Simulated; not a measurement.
# What other settings do to the phonons of PbS (Galena, Fm-3m)

Which inputs matter for the phonons of PbS (Galena, Fm-3m), and which break the run?

Main program and level: unnamed code; DFT LDA, scalar-relativistic, plane waves, PAW.

The database entry behind the starting cell differs from later determinations by our own check (about 0.1 % short), so it need not match the best structure at ambient conditions.

## Step 1: Starting point

Symmetry: Fm-3m, No. 225, cubic system. Conventional cell: a = 5.846 Å, b = 5.846 Å, c = 5.846 Å, α = 90.00°, β = 90.00°, γ = 90.00°. Nearest to Pb lie 6 S at 2.92 Å. Nearest to S lie 6 Pb at 2.92 Å. Farther neighbours and most contacts between anions are not listed.

## Step 2: Modes at Γ

The cell comes from relaxations at this level that are not shown. The zone centre comes first: it holds the modes that light can see, as far as symmetry allows. No field response is asked.

Input file input.yaml:

```yaml
crystal:
  lattice:
    - [0.0, 2.9230646698, 2.9230646698]
    - [2.9230646698, 0.0, 2.9230646698]
    - [2.9230646698, 2.9230646698, 0.0]
  atoms:
    - { symbol: Pb, position: [0.0, 0.0, 0.0] }
    - { symbol: S, position: [0.5, 0.5, 0.5] }
kpoints:
  mp_grid: { grid: [12, 12, 12] }
hamiltonian:
  xc: lda
scf:
  occupations: { method: gaussian, width: 0.01 }
output:
  eigenvalues: true
phonons:
  method: dfpt
```

Started as:

```bash
$ dft run input.yaml --threads 4 --pin off --max-ram 7168MiB --backend cpu --events-out ev --progress --plain --runs-dir out
```

Numbers of over 12 decimals in the logs are rounded to 6 here.

The log of the run:

```text
Engine: dft, aarch64-unknown-linux-gnu
Pseudopotentials: kind: paw
Pseudopotential: Pb, paw, valence charge 14, recommended cutoff 420 eV (normal), Pb.paw
Pseudopotential: S, paw, valence charge 6, recommended cutoff 420 eV (normal), S.paw
Functional definition: SPW92
  exchange = slater_x
  correlation = pw_c
Crystal: 2 atoms, lattice volume = 49.951 Å³
Basis set: ecut = 420 eV, 941 PW (Γ), exchange–correlation on 60×60×60 points (8 copies of the dense FFT grid, shifted against one another)
Bands: 14, of which v1, the nominal top of the filled ones, is band 10 counted from 1 (9 counted from 0)
Symmetry: 48 space group operations
k-points: 163 of 1728 (irreducible under 8 space group operations, time reversal used)
Non-local potential: Pb, projectors of the file, l = 0: 2, l = 1: 2, l = 2: 2, l = 3: 2
Non-local potential: S, projectors of the file, l = 0: 2, l = 1: 2, l = 2: 2
PAW form: soft (Blöchl's): semilocal exchange-correlation on the pseudo side does not see the compensation charge
PAW frozen core: Pb, regenerated for the run's functional, and the local potential with it (the file was generated under x = pbe(κ = 0.804, μ = 0.219515), c = pbe(β = 0.066725))
PAW frozen core: S, regenerated for the run's functional, and the local potential with it (the file was generated under x = pbe(κ = 0.804, μ = 0.219515), c = pbe(β = 0.066725))
PAW one-centre angular grid: Pb, 590 points (default); XC on 64 Gauss nodes
PAW one-centre angular grid: S, 110 points (default); XC on 64 Gauss nodes
Initial density: superposition of atomic densities (neutral atoms: chi_scale 0, normalization atom), corrected by the library's trained network
Initial wavefunctions: pseudopotential atomic-orbital guess
Functional: x = slater, c = lda
SCF iter   1: F=—  HF=-12472.962287 eV  |F-HF|=—  |Δ(HF+E_count)|=         —  Δρ=5.70e-3  dr2=2.16e-2  ethr=1.77e-3  ⟨swp⟩=6.6  Hψ=14183  notcnv=0
preconditioner: auto → Kerker (q_TF=auto, 2.342 Å⁻¹)  [metal: Δε(μ)=0.005 eV  Ē_g=15.428 eV  σ=0.010 eV  W_gap=0.25  n_scr=14 (ndim 8)  ℏωp=23.5 eV  f_vac=0.000  D(μ)=0.50/eV (n_scr^D=0)]
SCF iter   2: F=—  HF=-12472.955722 eV  |F-HF|=—  |Δ(HF+E_count)|=   6.57e-3  Δρ=3.05e-3  dr2=5.26e-3  ethr=1.08e-4  ⟨swp⟩=1.6  Hψ=3818  notcnv=0
preconditioner: auto → none  [insulator: Δε(μ)=0.039 eV  Ē_g=15.438 eV  σ=0.010 eV  W_gap=0.99  n_scr=14 (ndim 8)  ℏωp=23.5 eV  f_vac=0.000  D(μ)=0.01/eV (n_scr^D=0)  ε∞_Penn≈3.3]
SCF iter   3: F=—  HF=-12472.954009 eV  |F-HF|=—  |Δ(HF+E_count)|=   1.71e-3  Δρ=5.45e-4  dr2=1.90e-4  ethr=2.63e-5  ⟨swp⟩=3.0  Hψ=4551  notcnv=0
SCF iter   4: F=—  HF=-12472.953935 eV  |F-HF|=—  |Δ(HF+E_count)|=   7.39e-5  Δρ=1.20e-4  dr2=9.17e-6  ethr=9.49e-7  ⟨swp⟩=2.0  Hψ=4462  notcnv=0
SCF iter   5: F=—  HF=-12472.953931 eV  |F-HF|=—  |Δ(HF+E_count)|=   3.81e-6  Δρ=1.80e-5  dr2=7.89e-8  ethr=4.59e-8  ⟨swp⟩=2.8  Hψ=3907  notcnv=0
SCF iter   6: F=—  HF=-12472.953933 eV  |F-HF|=—  |Δ(HF+E_count)|=   1.66e-6  Δρ=1.32e-6  dr2=4.29e-10  ethr=3.94e-10  ⟨swp⟩=2.2  Hψ=3006  notcnv=0
SCF iter   7: F=—  HF=-12472.953933 eV  |F-HF|=—  |Δ(HF+E_count)|=  2.73e-11  Δρ=1.79e-7  dr2=1.12e-11  ethr=2.15e-12  ⟨swp⟩=2.9  Hψ=3858  notcnv=0
SCF iter   8: F=-12472.953933 eV  HF=-12472.953933 eV  |F-HF|=1.82e-12  |Δ(HF+E_count)|=  9.09e-12  Δρ=3.05e-9  dr2=4.98e-15  ethr=1.00e-12  ⟨swp⟩=5.2  Hψ=9096  notcnv=0
SCF 1 converged in 8 iterations: F = -12472.953933 eV  dr2 = 4.98e-15
  greatest PAW one-centre occupation: 0.982 electrons in one spin orbital (limit 2), on the Pb atom at site 0 (counted from 0), in its partial waves of l = 2
DFPT response loops at Γ: preconditioner auto → none (the input reference at scf.mixing.eps_inf says where Resta's filter doesn't serve); β = 0.50; Broyden in place of MSR1
SCF converged after 8 iterations
Free energy (F): -12472.953933 eV
Harris-Foulkes:  -12472.953933 eV  (|F-HF|=1.82e-12)
Internal energy: -12472.953933 eV  (E = F + TS)
E sigma→0 (E₀):  -12472.953933 eV
Fermi energy:    8.902335 eV
--- Per-component energies (eV) ---
  E_band       = -49.708765
  E_kinetic    = 395.392759
  E_local      = -1194.153967  (includes V_loc(G=0)·N_el)
  E_nonlocal   = 383.721166
  E_hartree    = 462.930445
  E_xc         = -316.391369
  E_vxc        = -222.374855  (∫ρ·V_xc dr)
  E_paw        = -10669.072645  (= ΣΔE_a)
  E_vpaw       = -338.154802  (= ΣTr[D̂ρ^β])
  E_aug_tail   = 0.000047  (compensation charges beyond the density's cutoff)
  E_ewald      = -1535.455852
  E_core_change = 0.075484  (= ΣΔE_core)
  E_smearing   = -0.000000  (= −TS)
  E_closure    = -0.000000  (closes the sum)
  Σ components = -12472.953933   (vs F -12472.953933, Δ=0.00e0)
--- Band table (eV; the first three rows and the last of 163) ---
  k-point 0: bands = [... 6 lower, 2.7884, 6.4659, 6.4659, 6.4659, 14.0323, 14.0323, 14.0323, 15.3543]
  k-point 1: bands = [... 6 lower, 2.5403, 6.4868, 6.4868, 6.6557, 13.3078, 13.5894, 13.5894, 15.3533]
  k-point 2: bands = [... 6 lower, 1.9320, 6.5487, 6.5487, 7.0913, 12.1270, 12.7443, 12.7443, 15.3059]
  k-point 162: bands = [... 6 lower, 0.5922, 4.0333, 4.0333, 7.7394, 10.8570, 13.3989, 13.3989, 16.9500]
--- Phonons (Γ-DFPT): 2 representative perturbations + reference, on 163 of 1728 k-points (Σ response iterations 6) ---
  k mesh reduced under 8 symmetry operations, with k and −k counted as one. Each operation leaves every solved perturbation unchanged. A smaller set is not used because it would not reduce the number of displacements times k-points to solve
  ASR residual: 2.709e-5 → 0.000e0 eV/Å²; symmetrization residual: 2.302e-7 eV/Å²
  ASR residual per site (eV/Å²): 2.71e-5 4.57e-6
  Γ frequencies (cm⁻¹): 0.00 0.00 0.00 58.85 58.85 58.85
  non-analytic LO–TO correction: not included (Born effective charges unavailable; polar crystals: no LO–TO splitting at Γ)
```

It took 19 s on 4 threads of Arm Neoverse N1, shared host; peak memory 0.61 GiB; 53 s of CPU time.

Numbers from this step:

| Property | Result |
| --- | --- |
| volume per atom | 24.98 Å³ |
| gap on the k-mesh | 0.06431 eV |
| sum-rule residual before enforcement | 2.71e-5 eV/Å² |
| point group | m-3m |
| highest optical mode at the zone centre (no LO-TO term) | 58.85 cm⁻¹ |
| lowest optical zone-centre mode | 58.85 cm⁻¹ |

Without the LO-TO term. Patterns of degenerate modes are one choice out of their space. The modes at Γ (shares of kinetic energy by element, %):

```
mode  frequency (cm⁻¹)  symmetry  Pb %  S %
   1               0.0  acoustic    87   13
   2               0.0  acoustic    87   13
   3               0.0  acoustic    87   13
   4              58.9       T1u    13   87
   5              58.9       T1u    13   87
   6              58.9       T1u    13   87
```

Displacements in mode 4 (58.9 cm⁻¹), the largest set to 1:
```
Pb1 -0.15  0.00  0.00
S2   1.00  0.00  0.00
```

Before it was imposed, the acoustic sum rule was missed by 2.7e-5 eV/Å². Small misses are needed for a sound result but don't prove that mesh and cutoff are converged. The lowest optical mode is real, 58.9 cm⁻¹.

## Step 3: The dispersion

Stability and thermal properties need the whole zone. Linear response on a 4×4×4 q mesh gives force constants as far as a supercell of that size would.

Changes to input.yaml since step 2:

```diff
@@ -18 +18,8 @@
   method: dfpt
+  qmesh: [4, 4, 4]
+  temperatures: { t_max: 1000, t_step: 50 }
+  qpath:
+    path:
+      - [[0.0, 0.0, 0.0], [0.5, 0.0, 0.5], [0.625, 0.25, 0.625]]
+      - [[0.375, 0.375, 0.75], [0.0, 0.0, 0.0], [0.5, 0.5, 0.5], [0.5, 0.25, 0.75], [0.5, 0.0, 0.5]]
+    npoints: 10
```

The log of the run:

```text
[...]
Crystal: 2 atoms, lattice volume = 49.951 Å³
Basis set: ecut = 420 eV, 941 PW (Γ), exchange–correlation on 60×60×60 points (8 copies of the dense FFT grid, shifted against one another)
Bands: 14, of which v1, the nominal top of the filled ones, is band 10 counted from 1 (9 counted from 0)
Symmetry: 48 space group operations
k-points: 72 of 1728
[...]
SCF iter   1: F=—  HF=-12472.962311 eV  |F-HF|=—  |Δ(HF+E_count)|=         —  Δρ=5.71e-3  dr2=2.17e-2  ethr=1.77e-3  ⟨swp⟩=6.6  Hψ=6239  notcnv=0
[...]
SCF iter   8: F=-12472.953933 eV  HF=-12472.953933 eV  |F-HF|=1.82e-12  |Δ(HF+E_count)|=    0.00e0  Δρ=2.52e-9  dr2=2.43e-15  ethr=1.00e-12  ⟨swp⟩=5.1  Hψ=4115  notcnv=0
SCF 1 converged in 8 iterations: F = -12472.953933 eV  dr2 = 2.43e-15
[...]
iter 1 solved again at ethr=2.92e-7 eV; its pass at ethr=3.10e-3 eV (dr2=5.84e-5 eV) is discarded
SCF iter   1: F=—  HF=-12472.953933 eV  |F-HF|=—  |Δ(HF+E_count)|=         —  Δρ=9.66e-7  dr2=2.73e-10  ethr=2.92e-7  ⟨swp⟩=3.4  Hψ=9066  notcnv=0
eigensolver tolerance schedule: the retry pair's looser diagonalisation over-reported the residual by 213933.04 of it (diagonalisation noise at an unbounded share of the residual, at the tolerance the schedule requests for it); recorded, not acted on — ethr = c·dr2/N_el stays at c = 1.0e-1
[...]
SCF iter   2: F=—  HF=-12472.953933 eV  |F-HF|=—  |Δ(HF+E_count)|=   6.71e-7  Δρ=6.95e-7  dr2=1.69e-10  ethr=1.36e-12  ⟨swp⟩=3.7  Hψ=2454  notcnv=0
[...]
SCF iter   9: F=-12472.953933 eV  HF=-12472.953933 eV  |F-HF|=5.46e-12  |Δ(HF+E_count)|=  3.64e-12  Δρ=1.14e-8  dr2=3.78e-14  ethr=1.00e-12  ⟨swp⟩=1.0  Hψ=2342  notcnv=0
SCF 2 converged in 9 iterations: F = -12472.953933 eV  dr2 = 3.78e-14
k-points: 163 of 1728 (irreducible under 8 space group operations, time reversal used)
[...]
SCF iter   3: F=-12472.953933 eV  HF=-12472.953933 eV  |F-HF|=5.82e-11  |Δ(HF+E_count)|=  9.46e-11  Δρ=4.67e-7  dr2=6.61e-11  ethr=1.00e-12  ⟨swp⟩=4.4  Hψ=11794  notcnv=0
SCF 3 converged in 3 iterations: F = -12472.953933 eV  dr2 = 6.61e-11
NSCF: frozen V_eff on 47 k-points
[...]
── the response to a field inside a basis, on 14×14×14 k-points: an SCF that follows is theirs, and a resumed run solves both again ──
Bands: 11, of which v1, the nominal top of the filled ones, is band 10 counted from 1 (9 counted from 0)
k-points: 280
[...]
Eigensolver: Dense (280 Hₖ)
SCF iter   1: F=—  HF=-12472.952217 eV  |F-HF|=—  |Δ(HF+E_count)|=         —  Δρ=5.15e-5  dr2=3.40e-7  ethr=1.00e-1
[...]
SCF iter   2: F=-12472.952217 eV  HF=-12472.952217 eV  |F-HF|=9.52e-9  |Δ(HF+E_count)|=   2.82e-8  Δρ=2.64e-5  dr2=6.55e-8  ethr=1.70e-9
SCF 1 converged in 2 iterations: F = -12472.952217 eV  dr2 = 6.55e-8
[...]
WARN: eigensolver did not converge in 2 slots of this pass, the one above among them; of largest residual over every band (k=25): 1 band(s) unlocked (lowest unlocked band 13, counted from 0; max residual 3.97e-6 eV among the unlocked bands, 3.97e-6 eV over every band); of lowest unlocked band (k=25): band 13
[...]
DFPT response loops at q = (0, 0, 0.25) (fractional): preconditioner auto → Resta (q_TF=auto, 2.342 Å⁻¹)  ε∞=30.5 (no band partly filled); β = 1.00, the filter's whole step (`scf.mixing.beta` (0.50) is not read by the response loops at its default; to damp them type it under 1.00, their step now; it binds the ground state too); Broyden in place of MSR1
[...]
SCF converged after 8 iterations
Free energy (F): -12472.953933 eV
[...]
Internal energy: -12472.953933 eV  (E = F + TS)
E sigma→0 (E₀):  -12472.953933 eV
Fermi energy:    8.902335 eV
[...]
--- Band table (eV; the first three rows and the last of 72) ---
  k-point 0: bands = [... 6 lower, 2.7884, 6.4659, 6.4659, 6.4659, 14.0323, 14.0323, 14.0323, 15.3543]
  k-point 1: bands = [... 6 lower, 2.5403, 6.4868, 6.4868, 6.6557, 13.3078, 13.5894, 13.5894, 15.3533]
  k-point 2: bands = [... 6 lower, 1.9320, 6.5487, 6.5487, 7.0913, 12.1270, 12.7443, 12.7443, 15.3059]
  k-point 71: bands = [... 6 lower, 0.5922, 4.0333, 4.0333, 7.7394, 10.8570, 13.3989, 13.3989, 16.9500]
--- Phonons (Γ-DFPT): 2 representative perturbations + reference (Σ response iterations 6) ---
  ASR residual: 3.198e-5 → 0.000e0 eV/Å²; symmetrization residual: 1.210e-7 eV/Å²
  ASR residual per site (eV/Å²): 3.20e-5 7.54e-6
  Γ frequencies (cm⁻¹): 0.00 0.00 0.00 58.85 58.85 58.85
  Unit cell's response to a homogeneous field: 3 representative field directions (Σ response iterations 15)
  ε∞ (high-frequency dielectric tensor):
       26.711516     0.000000     0.000000
        0.000000    26.711516    -0.000000
        0.000000    -0.000000    26.711516
  ε⁰ (static dielectric tensor): not given — the deck does not say what the cell's rigid motions are, and on a molecule in a box or a wire the rigid rotations would enter the sum over the modes at Γ. For a crystal or a slab, whose only rigid motions are the translations, set phonons.rigid_motions: translations.
  Born effective charges Z* (e; rows j = field, columns β = displacement):
    site 0:
         4.41372    0.00000    0.00000
        -0.00000    4.41372    0.00000
         0.00000   -0.00000    4.41372
    site 1:
        -4.41372   -0.00000   -0.00000
         0.00000   -4.41372   -0.00000
        -0.00000    0.00000   -4.41372
  Z* charge neutrality: 3.498e-3 e pre-enforcement
  solved inside a basis spanned on the 12×12×12 k-mesh, on 14×14×14 k-points transformed towards the longest dipole: ε∞ is read to err by 9.4e-2, Z* by 1.7e-2 e; Z* is corrected for what the basis lacks
  optical modes at Γ without the LO–TO term, one row a degenerate level:
      ω (cm⁻¹)  modes    IR ((D/Å)²/amu)
         58.85      3            48.5635
  optical modes at Γ + LO–TO along q̂ = [1.0000, 0.0000, 0.0000]:
      ω (cm⁻¹)  modes    IR ((D/Å)²/amu)
         58.85      2            32.3756
        171.29      1            16.1878
  optical modes at Γ + LO–TO along q̂ = [0.0000, 1.0000, 0.0000]:
      ω (cm⁻¹)  modes    IR ((D/Å)²/amu)
         58.85      2            32.3756
        171.29      1            16.1878
  optical modes at Γ + LO–TO along q̂ = [0.0000, 0.0000, 1.0000]:
      ω (cm⁻¹)  modes    IR ((D/Å)²/amu)
         58.85      2            32.3756
        171.29      1            16.1878
--- Phonons (arbitrary-q DFPT): 8 irreducible q on the 4×4×4 mesh ---
  q = [0.0000, 0.0000, 0.0000] (star 1, of the zone-centre solve; hermiticity 6.84e-7, symmetrization 1.55e-11): 0.00 0.00 0.00 58.85 58.85 58.85
  q = [0.0000, 0.0000, 0.2500] (star 8, 2 solved perturbations on 936 of 1728 k-point pairs; hermiticity 4.50e-7, symmetrization 1.52e-12): 40.89 40.89 74.39 172.59 172.59 235.09
[...]
q = [0.0000, 0.2500, 0.2500] (star 6, 4 solved perturbations in 1608 linear systems a pass and spin channel, the states on 510 of 1728 k-point pairs; hermiticity 4.38e-7, symmetrization 6.24e-13): 33.61 33.61 83.65 112.38 112.38 215.78
[...]
sum rule: each row above includes the acoustic sum rule's correction from the zone centre's row sums; it moved no ω² by more than (0.25 cm⁻¹)²
  mesh force constants: q→R imaginary residual 1.29e-18; ASR residual 3.198e-5 → 0.000e0 eV/Å²; symmetrization residual 1.332e-15 eV/Å²
  interpolated dispersion: 63 rows × 6 modes
  density of states and harmonic sums: on the 20×20×20 q-mesh, interpolated from the force constants of a 4×4×4 supercell (with the dipole–dipole term)
  largest difference from the sums on the solved wave vectors: F 9.14e-3 eV, S 1.32e-5 and C_V 4.00e-6 eV/K
  zero-point energy: 0.043717 eV/cell   skipped modes (ω ≤ 0): 3   left out of the sums: 6.25e-5 of the cell's modes: C_V's classical limit lies that fraction below 3 k_B per atom; for a crystal, a wire or a layer, F and S can be off by more, and a phonons.interpolated_qmesh denser along its periods is the remedy for the sampling
```

It took 16 min on 4 threads; peak memory 2.7 GiB; 32 min of CPU time.

This step gave:

```
sum-rule residual before enforcement                    : 3.20e-5 eV/Å²
lowest frequency on the path                            : 0 cm⁻¹
highest frequency on the path or at a solved wavevector : 243.6 cm⁻¹
mean frequency                                          : 117.5 cm⁻¹
Debye temperature (second moment)                       : 249 K
logarithmic mean frequency                              : 98.9 cm⁻¹
lowest mode on the q mesh (acoustic modes at Γ apart)   : 33.61 cm⁻¹
zero-point energy per atom                              : 21.86 meV
heat capacity at 300 K                                  : 24.11 J/(mol atoms K)
vibrational entropy at 300 K                            : 43.97 J/(mol atoms K)
```

Frequencies (cm⁻¹) solved at each irreducible wavevector; negative means imaginary. Frequencies by wavevector, by row:

```
q in reciprocal lattice units  star  mode 1  mode 2  mode 3  mode 4  mode 5  mode 6
                        0 0 0     1       0       0       0    58.9    58.9    58.9
                     0 0 0.25     8    40.9    40.9    74.4   172.6   172.6   235.1
                     0 0 -0.5     4    55.9    55.9   108.8   204.3   204.3     238
                  0 0.25 0.25     6    33.6    33.6    83.7   112.4   112.4   215.8
                  0 0.25 -0.5    24    49.7    55.2    83.9   168.5   169.4   206.1
                 0 0.25 -0.25    12    48.7    53.3    95.8   126.8   196.7   227.6
                  0 -0.5 -0.5     3    41.2    41.2    61.4    81.4   108.6   108.6
              0.25 -0.5 -0.25     6    56.4    56.4    74.3   123.4   123.4   208.1
```

Symmetry leaves 8 wavevectors to solve. The lowest mode among them, the acoustic zeros apart, lies at q = (0, 0.25, 0.25) and is real, 33.6 cm⁻¹.

(Part 1 of 2 ends here.)

[Logs are printed without paths, hosts, clocks, repeated set-up lines and the standing remarks that a program may print on its own settings, such as how far it seeks lower states.]

[Hosts, paths, dates, database ids (printed as entryN), source tags and the programs' standing remarks are cut or masked in the printed files.]
